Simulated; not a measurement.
**Magnetocrystalline anisotropy of EuGa4**

Aim: the direction that the moments of EuGa4 prefer, and how far the answer is converged.

Method: LDA with U = 6 eV on Eu f; plane-wave spin-polarised DFT, collinear, default PAW files, self-consistent single point.

The database entry behind the starting cell differs from later determinations by our own check (about 0.5 % long), so it need not match the best structure at ambient conditions.

**1. Starting point**

Symmetry: I4/mmm, No. 139, tetragonal system. Conventional cell: a = 4.420 Å, b = 4.420 Å, c = 10.720 Å, α = 90.00°, β = 90.00°, γ = 90.00°. Nearest to Eu lie 16 Ga at 3.38 to 3.47 Å. Nearest to Ga lie 8 Ga at 2.61 to 3.13 Å and 4 Eu at 3.47 Å. Nearest to Ga lie 5 Ga at 2.57 to 2.61 Å and 4 Eu at 3.38 Å. Farther neighbours are not listed.

**2. Self-consistent state**

The anisotropy is taken about the antiferromagnetic state from the start «antiferro q=(1/2,1/2,1/2) +−», the lowest with moments of 3 typed orders that finished (1 did not); other orders were not tried. Wavevectors q are in fractions of the reciprocal vectors of the smallest cell of the crystal, not of the conventional one.

Contents of input.yaml:

```yaml
crystal:
  lattice:
    - [-4.42, 4.42, 10.72]
    - [0.0, 0.0, 10.72]
    - [0.0, 4.42, 0.0]
  atoms:
    - { symbol: Eu, position: [0.0, 0.0, 0.0], spin: 7.0 }
    - { symbol: Eu, position: [0.5, 0.0, 0.0], spin: -7.0 }
    - { symbol: Ga, position: [0.0, 0.25, 0.5] }
    - { symbol: Ga, position: [0.5, 0.25, 0.5] }
    - { symbol: Ga, position: [0.5, 0.75, 0.5] }
    - { symbol: Ga, position: [0.0, 0.75, 0.5] }
    - { symbol: Ga, position: [0.0, 0.38, 0.0] }
    - { symbol: Ga, position: [0.5, 0.38, 0.0] }
    - { symbol: Ga, position: [0.0, 0.62, 0.0] }
    - { symbol: Ga, position: [0.5, 0.62, 0.0] }
magnetization:
  spin_polarized: true
kpoints:
  mp_grid: { grid: [7, 14, 14] }
hamiltonian:
  xc: lda
  hubbard: { sites: [{ species: Eu, l: f, u_eff: 6.0 }] }
scf:
  occupations: { method: fermi_dirac, width: 0.15 }
  lower_state_search: "off"
checkpoint:
  write: ground.run
  compress: false
  write_wavefunctions: false
  write_every: 100000
```

On the command line:

```console
dft run input.yaml --threads 4 --pin off --max-ram 8192MiB --backend cpu --events-out ev --progress --plain --runs-dir out
```

Numbers of over 12 decimals in the logs are rounded to 6 here.

Output:

```text
basis.fft_grid_basis auto: the FFT boxes are laid along the combinations [[1, -1, -1], [0, 1, 0], [0, 0, 1]] of the cell's own vectors, 4.420, 10.720 and 4.420 Å long. The dense box has 30×72×30 points. Along the cell's own vectors, as sized, it would have 90×72×30, 3.00 times as many. basis.fft_grid_basis: typed keeps the cell's own vectors: state it where this run's energies or levels are differenced outside the engine with another run's, or held beside a run that keeps those vectors.
Eu: projections on atomic orbitals take those of the free atom [Kr 4d10] 4f7 5s2 5p6 5d0 6s2, of charge +0.00 (hamiltonian.pseudopotentials.projection_atoms); the dataset's partial waves leave at most 1.0e-3 of an orbital's norm unspanned inside its sphere
Ga: projections on atomic orbitals take those of the free atom [Ar] 3d10 4s2 4p1, of charge +0.00 (hamiltonian.pseudopotentials.projection_atoms); the dataset's partial waves leave at most 1.1e-6 of an orbital's norm unspanned inside its sphere
band count auto-derived: 94, from the close of a first SCF at 92 (N_el = 138.0; filled up to band 69; 92 by the electrons, moments and atoms)
Engine: dft, aarch64-unknown-linux-gnu
Pseudopotentials: kind: paw
Pseudopotential: Eu, paw, valence charge 17, recommended cutoff 420 eV (normal), Eu.paw
Pseudopotential: Ga, paw, valence charge 13, recommended cutoff 420 eV (normal), Ga.paw
Functional definition: SPW92
  exchange = slater_x
  correlation = pw_c
Crystal: 10 atoms, lattice volume = 209.430 Å³
Basis set: ecut = 420 eV, 4147 PW (Γ), FFT grids on a1−a2−a3, a2, a3
Bands: 92, of which v1, the nominal top of the filled ones, is band 69 counted from 1 (68 counted from 0)
Symmetry: 16 space group operations
Space group: P4/mmm (ITA 123), of the structure as read, at distance tolerance 5.9e-5 Å
Magnetic group: BNS 123.350 (UNI 1010), of the structure as read, at distance tolerance 5.9e-5 Å
k-points: 144 of 1372
Non-local potential: Eu, projectors of the file, l = 0: 3, l = 1: 2, l = 2: 2, l = 3: 3
Non-local potential: Ga, projectors of the file, l = 0: 2, l = 1: 2, l = 2: 3, l = 3: 1
PAW form: soft (Blöchl's): semilocal exchange-correlation on the pseudo side does not see the compensation charge
PAW frozen core: Eu, regenerated for the run's functional, and the local potential with it (the file was generated under x = pbe(κ = 0.804, μ = 0.219515), c = pbe(β = 0.066725))
PAW frozen core: Ga, regenerated for the run's functional, and the local potential with it (the file was generated under x = pbe(κ = 0.804, μ = 0.219515), c = pbe(β = 0.066725))
PAW one-centre angular grid: Eu, 590 points (default); XC on 64 Gauss nodes
PAW one-centre angular grid: Ga, 590 points (default); XC on 64 Gauss nodes
Initial density: superposition of atomic densities (chi_scale 0.1, normalization cell)
Starting moments: Σ|m| = 14 μB on 2 of 10 sites
Starting magnetic order: antiferromagnet; a translation exchanges its spin sublattices: spin-degenerate at every k-point
Initial wavefunctions: pseudopotential atomic-orbital guess
Functional: x = slater, c = lda
SCF iter   1: F=—  HF=-46788.393259 eV  |F-HF|=—  |Δ(HF+E_count)|=         —  Δρ=1.78e-1 (↑1.78e-1 ↓1.78e-1)  dr2=5.84e0  dr2_m=5.92e1  M=0.000 μB ∫|m|=15.032 μB  β_m=1.00  ethr=3.10e-3  ⟨swp⟩=5.7  Hψ=55130  notcnv=0  defer=11
preconditioner: auto → Kerker (q_TF=auto, 2.545 Å⁻¹)  [metal: Δε(μ)=0.004 eV  Ē_g=14.781 eV  σ=0.150 eV  W_gap=0.01  n_scr=56 (ndim 8)  ℏωp=29.7 eV  f_vac=0.000  D(μ)=2.84/eV (n_scr^D=16)]
spin=Collinear: Kerker preconditioning applied to the charge; magnetization (m = ρ↑ − ρ↓) channel mixes plain (no charge-response kernel on spin).
SCF iter   2: F=—  HF=-46775.892218 eV  |F-HF|=—  |Δ(HF+E_count)|=    1.25e1  Δρ=2.75e-2 (↑2.75e-2 ↓2.75e-2)  dr2=1.65e0  dr2_m=9.82e-1  M=0.000 μB ∫|m|=14.624 μB  β_m=1.00  ethr=3.10e-3  ⟨swp⟩=3.9  Hψ=41877  notcnv=0  defer=38
[...]
E_nonlocal   = 4369.527499
  E_hartree    = 8427.404956
  E_xc         = -904.731127
  E_vxc        = -876.816435  (∫ρ·V_xc dr)
  E_hubbard    = 0.262759  (on-site DFT+U / exact-exchange correction)
  E_vhub       = -41.333025  (the Hubbard potential's part of the band-sum identity)
  E_paw        = -27668.521997  (= ΣΔE_a)
  E_vpaw       = -3743.333453  (= ΣTr[D̂ρ^β])
  E_aug_tail   = -0.000978  (compensation charges beyond the density's cutoff)
  E_ewald      = -14187.796248
  E_core_change = 16.097616  (= ΣΔE_core)
  E_smearing   = -0.207350  (= −TS)
  E_closure    = -0.000000  (closes the sum)
  Σ components = -46791.246172   (vs F -46791.246172, Δ=0.00e0)
--- Band table (eV; the first three rows and the last of 288) ---
  k-point 0 ↑: bands = [... 65 lower, 8.4627, 10.2499, 10.3526, 10.4558, 11.2718, 11.2718, 11.8181, 11.8557, ... 19 higher]
  k-point 1 ↑: bands = [... 65 lower, 9.0941, 9.9125, 10.4663, 10.6444, 10.8409, 11.1769, 11.3921, 11.7209, ... 19 higher]
  k-point 2 ↑: bands = [... 65 lower, 9.6792, 10.1268, 10.3337, 10.3890, 10.3935, 10.6346, 11.5959, 12.1755, ... 19 higher]
  k-point 143 ↓: bands = [... 65 lower, 9.0654, 9.2222, 10.0373, 10.1913, 10.7015, 10.7773, 10.9497, 11.0168, ... 19 higher]
Bands: 94, of which v1, the nominal top of the filled ones, is band 69 counted from 1 (68 counted from 0)
Initial density: handed on by an earlier stage of this run
Starting moments: Σ|m| = 14 μB on 2 of 10 sites; this step starts from the density that it was given
iter 1 solved again at ethr=6.30e-10 eV; its pass at ethr=3.10e-3 eV (dr2=8.69e-7 eV) is discarded
SCF iter   1: F=—  HF=-46791.246172 eV  |F-HF|=—  |Δ(HF+E_count)|=         —  Δρ=2.17e-6 (↑2.17e-6 ↓2.17e-6)  dr2=3.66e-8  dr2_m=2.16e-9  M=0.000 μB ∫|m|=14.370 μB  β_m=0.30  ethr=6.30e-10  ⟨swp⟩=5.1  Hψ=109512  notcnv=0
preconditioner: auto → Kerker (q_TF=auto, 2.545 Å⁻¹)  [metal: Δε(μ)=0.008 eV  Ē_g=16.098 eV  σ=0.150 eV  W_gap=0.01  n_scr=56 (ndim 8)  ℏωp=29.7 eV  f_vac=0.000  D(μ)=2.74/eV (n_scr^D=16)]
spin=Collinear: Kerker preconditioning applied to the charge; magnetization (m = ρ↑ − ρ↓) channel mixes plain (no charge-response kernel on spin).
SCF iter   2: F=-46791.246172 eV  HF=-46791.246172 eV  |F-HF|=2.54e-9  |Δ(HF+E_count)|=   1.02e-7  Δρ=1.79e-6 (↑1.79e-6 ↓1.79e-6)  dr2=2.76e-8  dr2_m=1.35e-9  M=0.000 μB ∫|m|=14.370 μB  ethr=2.65e-11  ⟨swp⟩=9.0  Hψ=50314  notcnv=0
SCF 2 converged in 2 iterations: F = -46791.246172 eV  dr2 = 2.76e-8
SCF converged after 15 iterations (13 of them on 92 bands)
Magnetization: 0.0000 μB (69.0000 up, 69.0000 down)
Absolute magnetization: 14.3683 μB (∫|ρ↑−ρ↓|, with the PAW one-centre terms)
Spin contamination: 7.0265 ħ² per cell (⟨S²⟩ above its minimum at these occupations)
Per-site moments (μB) at R_I (Å): [(6.951677, 1.394166), (-6.951677, 1.394166), (-2.529012158526904e-16, 1.077740), (1.1699884009536494e-16, 1.077740), (4.526178419590093e-16, 1.077740), (-2.7566426424739854e-16, 1.077740), (-0.000853091, 1.061280), (0.000853091, 1.061280), (-0.000853091, 1.061280), (0.000853091, 1.061280)]
Free energy (F): -46791.246172 eV
Harris-Foulkes:  -46791.246172 eV  (|F-HF|=2.54e-9)
Internal energy: -46791.038823 eV  (E = F + TS)
E sigma→0 (E₀):  -46791.142497 eV
Entropy (-TS):   -0.207350 eV (-20.735 meV/atom)
Fermi energy:    10.509638 eV
--- Per-component energies (eV) ---
  E_band       = -280.433644
  E_kinetic    = 1629.696957
  E_local      = -18472.976737  (includes V_loc(G=0)·N_el)
  E_nonlocal   = 4369.526903
  E_hartree    = 8427.403733
  E_xc         = -904.731120
  E_vxc        = -876.816434  (∫ρ·V_xc dr)
  E_hubbard    = 0.262764  (on-site DFT+U / exact-exchange correction)
  E_vhub       = -41.332982  (the Hubbard potential's part of the band-sum identity)
  E_paw        = -27668.521713  (= ΣΔE_a)
  E_vpaw       = -3743.332699  (= ΣTr[D̂ρ^β])
  E_aug_tail   = -0.000978  (compensation charges beyond the density's cutoff)
  E_ewald      = -14187.796248
  E_core_change = 16.097616  (= ΣΔE_core)
  E_smearing   = -0.207350  (= −TS)
  E_closure    = 0.000000  (closes the sum)
  Σ components = -46791.246172   (vs F -46791.246172, Δ=0.00e0)
--- Band table (eV; the first three rows and the last of 288) ---
  k-point 0 ↑: bands = [... 65 lower, 8.4628, 10.2499, 10.3526, 10.4558, 11.2718, 11.2718, 11.8181, 11.8557, ... 21 higher]
  k-point 1 ↑: bands = [... 65 lower, 9.0941, 9.9125, 10.4663, 10.6444, 10.8409, 11.1770, 11.3921, 11.7209, ... 21 higher]
  k-point 2 ↑: bands = [... 65 lower, 9.6792, 10.1268, 10.3337, 10.3890, 10.3935, 10.6346, 11.5959, 12.1755, ... 21 higher]
  k-point 143 ↓: bands = [... 65 lower, 9.0654, 9.2222, 10.0373, 10.1913, 10.7015, 10.7773, 10.9497, 11.0168, ... 21 higher]
Occupation matrices written to <dir>
```

Run time: 2.1 min. Hardware: 4 threads of Arm Neoverse V2, shared host; peak memory 4 GiB; 8.4 min of CPU time.

Site moment by atom:

| atom | site moment (μB) |
| --- | --- |
| Eu1 | 6.95 |
| Eu2 | -6.95 |
| Ga3 | 0.00 |
| Ga4 | 0.00 |
| Ga5 | 0.00 |
| Ga6 | 0.00 |
| Ga7 | 0.00 |
| Ga8 | 0.00 |
| Ga9 | 0.00 |
| Ga10 | 0.00 |

**3. Anisotropy on a 9×18×18 mesh**

Without spin–orbit coupling the computed energy does not depend on the moments' direction. This run adds it in second variation and turns the moments along several directions.

Changes to input.yaml since step 2:

```diff
@@ -26,6 +26,8 @@
   lower_state_search: "off"
+output:
+  eigenstates:
+    nscf_kmesh: { grid: [9, 18, 18] }
+    top_band: c207
+    magnetocrystalline_anisotropy: {}
 checkpoint:
-  write: ground.run
-  compress: false
-  write_wavefunctions: false
-  write_every: 100000
+  read: ground.run
```

Output:

```text
[...]
band count auto-derived: 94 (N_el = 138.0; filled up to band 69; 92 by the electrons, moments and atoms)
[...]
Crystal: 10 atoms, lattice volume = 209.430 Å³
Basis set: ecut = 420 eV, 4147 PW (Γ), FFT grids on a1−a2−a3, a2, a3
Bands: 94, of which v1, the nominal top of the filled ones, is band 69 counted from 1 (68 counted from 0)
Symmetry: 16 space group operations
[...]
k-points: 144 of 1372
[...]
Stability of the state it starts from, as read at its close in the collinear treatment: not read negative (Ritz values of 1 − χ₀K, real part plus size of imaginary part, from 0.90 to 0.95, by the mixing steps of its first SCF, on fewer bands, under the symmetry group of the SCF that read it); its run was given moments
[...]
the translation (0.5, 0, 0) carries every atom to within crystal.symmetry.tolerance of an atom of its element with the starting moment reversed, but both spin channels are solved: the run starts from a saved state that isn't shown to keep it, or this solve from the single point that its walk made first
[...]
SCF iter   2: F=-46791.246172 eV  HF=-46791.246172 eV  |F-HF|=4.10e-9  |Δ(HF+E_count)|=   9.05e-9  Δρ=1.45e-6 (↑1.45e-6 ↓1.45e-6)  dr2=2.06e-8  dr2_m=7.75e-10  M=-0.000 μB ∫|m|=14.370 μB  ethr=2.01e-11  ⟨swp⟩=9.1  Hψ=100770  notcnv=0
SCF 1 converged in 2 iterations: F = -46791.246172 eV  dr2 = 2.06e-8
[...]
NSCF: frozen V_eff on 275 k-points
Magnetocrystalline anisotropy: 0 of 275 k-points coupled
Magnetocrystalline anisotropy: 26 of 275 k-points coupled
[...]
Magnetocrystalline anisotropy: 275 of 275 k-points coupled
WARN: output.eigenstates.magnetocrystalline_anisotropy: its error can be most of it. The directions' energies differ by 1.01e-4 eV, and taking the induced magnetisation to first order in the spin–orbit coupling leaves an estimated error of 4.22e-4 eV. Compare self-consistent runs with magnetization.spin_orbit
SCF converged after 2 iterations
Magnetization: -0.0000 μB (69.0000 up, 69.0000 down)
Absolute magnetization: 14.3683 μB (∫|ρ↑−ρ↓|, with the PAW one-centre terms)
[...]
Per-site moments (μB) at R_I (Å): [(6.951676, 1.394166), (-6.951676, 1.394166), (-5.359697309010196e-10, 1.077740), (-5.359705456137073e-10, 1.077740), (-5.359702187408608e-10, 1.077740), (-5.359697706073051e-10, 1.077740), (-0.000853086, 1.061280), (0.000853085, 1.061280), (-0.000853086, 1.061280), (0.000853085, 1.061280)]
Free energy (F): -46791.246172 eV
[...]
Internal energy: -46791.038823 eV  (E = F + TS)
E sigma→0 (E₀):  -46791.142497 eV
Entropy (-TS):   -0.207350 eV (-20.735 meV/atom)
Fermi energy:    10.509640 eV
[...]
--- Band table (eV; the first three rows and the last of 288) ---
  k-point 0 ↑: bands = [... 65 lower, 8.4628, 10.2499, 10.3526, 10.4558, 11.2718, 11.2718, 11.8181, 11.8557, ... 21 higher]
  k-point 1 ↑: bands = [... 65 lower, 9.0941, 9.9125, 10.4663, 10.6445, 10.8409, 11.1770, 11.3921, 11.7209, ... 21 higher]
  k-point 2 ↑: bands = [... 65 lower, 9.6792, 10.1268, 10.3337, 10.3890, 10.3935, 10.6346, 11.5959, 12.1755, ... 21 higher]
  k-point 143 ↓: bands = [... 65 lower, 9.0654, 9.2222, 10.0373, 10.1913, 10.7015, 10.7773, 10.9497, 11.0168, ... 21 higher]
Occupation matrices written to <dir>
```

Run time: 25 min. Hardware: 4 threads; peak memory 5.8 GiB; 79 min of CPU time.

This step gave:

```yaml
free_energy: -46791.2462 eV
symmetry_operations: 16
final_state: antiferromagnetic
electrons_in_the_hubbard_shells: 6.976, 6.976 electrons
kernel_scale: 1.004
goldstone_residual: 0.008915
uniaxial_constants_k1_k2: 0.1013, -0.001995 meV
k1_k2_by_tetrahedra: 0.1303, -0.002811 meV
```

Force theorem, second variation; meV a cell from the first direction. Anisotropy, by row:

| x | y | z | energy (meV) | energy tetrahedra (meV) | beyond first order (meV) | spread (meV) | spread tetrahedra (meV) | on atom Eu1 (meV) | on atom Eu2 (meV) | on atom Ga3 (meV) | on atom Ga4 (meV) | on atom Ga5 (meV) |
| --- | --- | --- | --- | --- | --- | --- | --- | --- | --- | --- | --- | --- |
| 0 | 0 | 1 | 0 | 0 | 0.4223 | 0 | 0 | 0 | 0 | 0 | 0 | 0 |
| -0.7071 | 0.7071 | 0 | 0.09791 | 0.1263 | 0.3252 | 0.02846 | 0.1 | 0.05144 | 0.05144 | 0.00503 | 0.00503 | 0.00503 |
| -1 | 0 | 0 | 0.1007 | 0.1286 | 0.3245 | 0.02963 | 0.09977 | 0.05434 | 0.05434 | 0.004889 | 0.004889 | 0.004889 |
| -0.5 | 0.5 | 0.7071 | 0.04981 | 0.06416 | 0.2788 | 0.01501 | 0.05515 | 0.02574 | 0.02574 | 0.002664 | 0.002664 | 0.002664 |

Energies count from the first direction. The columns «spread» are the scatter between sub-meshes. A cell here is the cell of the run, with 10 atoms. «Beyond first order» is the run's estimate of what its approximation leaves out. The last columns give the parts found on single atoms (the first five of 10), which need not add up to the whole.

The directions spread over 0.101 meV a cell, the easiest of those tried, (0.00, 0.00, 1.00), lying 0° from the conventional c axis. The largest of the run's measures of uncertainty (scatter between sub-meshes where computed, gap between the sums, terms beyond first order) is 0.422 meV.

**4. Anisotropy on a 6×12×12 mesh**

Differences of this size are sensitive to the sampling, so the pass is repeated on another mesh.

Changes to input.yaml since step 3:

```diff
@@ -28,3 +28,3 @@
   eigenstates:
-    nscf_kmesh: { grid: [9, 18, 18] }
+    nscf_kmesh: { grid: [6, 12, 12] }
     top_band: c207
```

Output:

```text
[...]
Crystal: 10 atoms, lattice volume = 209.430 Å³
Basis set: ecut = 420 eV, 4147 PW (Γ), FFT grids on a1−a2−a3, a2, a3
Bands: 94, of which v1, the nominal top of the filled ones, is band 69 counted from 1 (68 counted from 0)
Symmetry: 16 space group operations
[...]
k-points: 144 of 1372
[...]
SCF iter   2: F=-46791.246172 eV  HF=-46791.246172 eV  |F-HF|=4.10e-9  |Δ(HF+E_count)|=   9.05e-9  Δρ=1.45e-6 (↑1.45e-6 ↓1.45e-6)  dr2=2.06e-8  dr2_m=7.75e-10  M=-0.000 μB ∫|m|=14.370 μB  ethr=2.01e-11  ⟨swp⟩=9.1  Hψ=100770  notcnv=0
SCF 1 converged in 2 iterations: F = -46791.246172 eV  dr2 = 2.06e-8
[...]
Magnetocrystalline anisotropy: 0 of 100 k-points coupled
Magnetocrystalline anisotropy: 13 of 100 k-points coupled
[...]
Magnetocrystalline anisotropy: 100 of 100 k-points coupled
[...]
SCF converged after 2 iterations
Magnetization: -0.0000 μB (69.0000 up, 69.0000 down)
Absolute magnetization: 14.3683 μB (∫|ρ↑−ρ↓|, with the PAW one-centre terms)
[...]
Per-site moments (μB) at R_I (Å): [(6.951676, 1.394166), (-6.951676, 1.394166), (-5.359697309010196e-10, 1.077740), (-5.359705456137073e-10, 1.077740), (-5.359702187408608e-10, 1.077740), (-5.359697706073051e-10, 1.077740), (-0.000853086, 1.061280), (0.000853085, 1.061280), (-0.000853086, 1.061280), (0.000853085, 1.061280)]
Free energy (F): -46791.246172 eV
[...]
Internal energy: -46791.038823 eV  (E = F + TS)
E sigma→0 (E₀):  -46791.142497 eV
Entropy (-TS):   -0.207350 eV (-20.735 meV/atom)
Fermi energy:    10.509640 eV
[...]
--- Band table (eV; the first three rows and the last of 288) ---
  k-point 0 ↑: bands = [... 65 lower, 8.4628, 10.2499, 10.3526, 10.4558, 11.2718, 11.2718, 11.8181, 11.8557, ... 21 higher]
  k-point 1 ↑: bands = [... 65 lower, 9.0941, 9.9125, 10.4663, 10.6445, 10.8409, 11.1770, 11.3921, 11.7209, ... 21 higher]
  k-point 2 ↑: bands = [... 65 lower, 9.6792, 10.1268, 10.3337, 10.3890, 10.3935, 10.6346, 11.5959, 12.1755, ... 21 higher]
  k-point 143 ↓: bands = [... 65 lower, 9.0654, 9.2222, 10.0373, 10.1913, 10.7015, 10.7773, 10.9497, 11.0168, ... 21 higher]
Occupation matrices written to <dir>
```

It took 8 min on 4 threads; peak memory 4.7 GiB.

This step gave:

```yaml
free_energy: -46791.2462 eV
symmetry_operations: 16
final_state: antiferromagnetic
electrons_in_the_hubbard_shells: 6.976, 6.976 electrons
kernel_scale: 1.004
goldstone_residual: 0.008909
uniaxial_constants_k1_k2: 0.09733, -0.001970 meV
k1_k2_by_tetrahedra: 0.1422, -0.005088 meV
```

Force theorem, second variation; meV a cell from the first direction. Anisotropy, by row:

| x | y | z | energy (meV) | energy tetrahedra (meV) | beyond first order (meV) | spread (meV) | spread tetrahedra (meV) | on atom Eu1 (meV) | on atom Eu2 (meV) | on atom Ga3 (meV) | on atom Ga4 (meV) | on atom Ga5 (meV) |
| --- | --- | --- | --- | --- | --- | --- | --- | --- | --- | --- | --- | --- |
| 0 | 0 | 1 | 0 | 0 | 0.4239 | 0 | 0 | 0 | 0 | 0 | 0 | 0 |
| -0.7071 | 0.7071 | 0 | 0.09393 | 0.135 | 0.3259 | 0.09053 | 0.1489 | 0.04951 | 0.04951 | 0.005102 | 0.005102 | 0.005102 |
| -1 | 0 | 0 | 0.09678 | 0.1393 | 0.3252 | 0.09599 | 0.158 | 0.05244 | 0.05244 | 0.00496 | 0.00496 | 0.00496 |
| -0.5 | 0.5 | 0.7071 | 0.04781 | 0.06929 | 0.2792 | 0.0468 | 0.09565 | 0.02478 | 0.02478 | 0.002702 | 0.002702 | 0.002702 |

The directions spread over 0.0968 meV a cell, the easiest of those tried, (0.00, 0.00, 1.00), lying 0° from the conventional c axis. The largest of the run's measures of uncertainty (scatter between sub-meshes where computed, gap between the sums, terms beyond first order) is 0.424 meV.

**5. The meshes together**

| mesh | range of energies (meV a cell) | easiest, from c (°) | time |
| --- | --- | --- | --- |
| 6×12×12 | 0.0968 | 0 | 8 min |
| 9×18×18 | 0.101 | 0 | 25 min |

**6. What came out**

- spread of the directions' energies: 0.101 meV a cell
- largest measure of uncertainty: 0.422 meV

In words: The easy direction is not determined: the directions spread over 0.101 meV a cell, while its error estimate, its scatter between sub-meshes or the gap between its two sums reaches 0.422 meV. Between the last two meshes the direction of the smeared sum stays and the size goes from 0.0968 to 0.101 meV.

**Limits.** The dipole–dipole energy is not included. The cell is a database entry; whether it is the phase that this substance takes at low temperature was not checked, so the results belong to this structure alone. The program's own search for lower states was off in the run that this rests on. The 4f shell is half filled, so it carries no orbital moment to first order.

[Logs and program files are shortened in this print: banners, set-up blocks, solver, clock and traceback lines can be left out without a mark of their own.]

[Logs are printed without paths, hosts, clocks, repeated set-up lines and the standing remarks that a program may print on its own settings, such as how far it seeks lower states.]

[Hosts, paths, dates, database ids (printed as entryN), source tags and the programs' standing remarks are cut or masked in the printed files.]

[Where a cell is said to come from a database of computed structures, the database is the Materials Project.]
